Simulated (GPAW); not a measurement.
Planning a run of GPAW 26.7.0 on BaO (Fm-3m). The input:

```python
import json
import numpy as np
from gpaw.mpi import world
from gpaw import GPAW

calc = GPAW('gs.gpw').fixed_density(kpts={'size': (8, 8, 8), 'gamma': True},
    nbands=64,
    convergence={'bands': 55},
    txt='nscf.txt')
calc.write('full.gpw', mode='all')
res = {}
kpts = calc.get_ibz_k_points()
res['kpts'] = kpts
res['eigenvalues'] = [calc.get_eigenvalues(kpt=k) for k in range(len(kpts))]
res['n_electrons'] = calc.get_number_of_electrons()

if world.rank == 0:
    with open('result.json', 'w') as f:
        json.dump(res, f, default=lambda x: x.tolist())
```

The database entry behind the starting cell differs from later determinations by our own check (about 0.7 % short), so it need not match the best structure at ambient conditions.

```sh
mpirun -n 4 gpaw python run.py
```

The stored states that it reads are on a 8×8×8 mesh. It takes space group Fm-3m (No. 225, cubic). The conventional cell has a = 5.500 Å, b = 5.500 Å, c = 5.500 Å, α = 90.00°, β = 90.00°, γ = 90.00°. Ba has 6 O at 2.75 Å nearest. Nearest to O lie 6 Ba at 2.75 Å. Farther neighbours and most contacts between anions are not listed.

Question: Estimate wall time and host memory on 4 MPI ranks of Intel Xeon Platinum 8375C at 2.90GHz (Ice Lake), shared host.

It took 16 s; on shared hardware allow 8.2 s to 33 s. Peak host memory was 0.75 GiB.

[Paths, hosts, dates, memory and timing lines, banners, echoed tables and standing remarks are left out of the program output.]

[Logs are printed without paths, hosts, clocks, repeated set-up lines and the standing remarks that a program may print on its own settings, such as how far it seeks lower states.]

[Runs of the session that timed out or met a known fault of the program may be left out.]

[Hosts, paths, dates, database ids (printed as entryN), source tags and the programs' standing remarks are cut or masked in the printed files.]
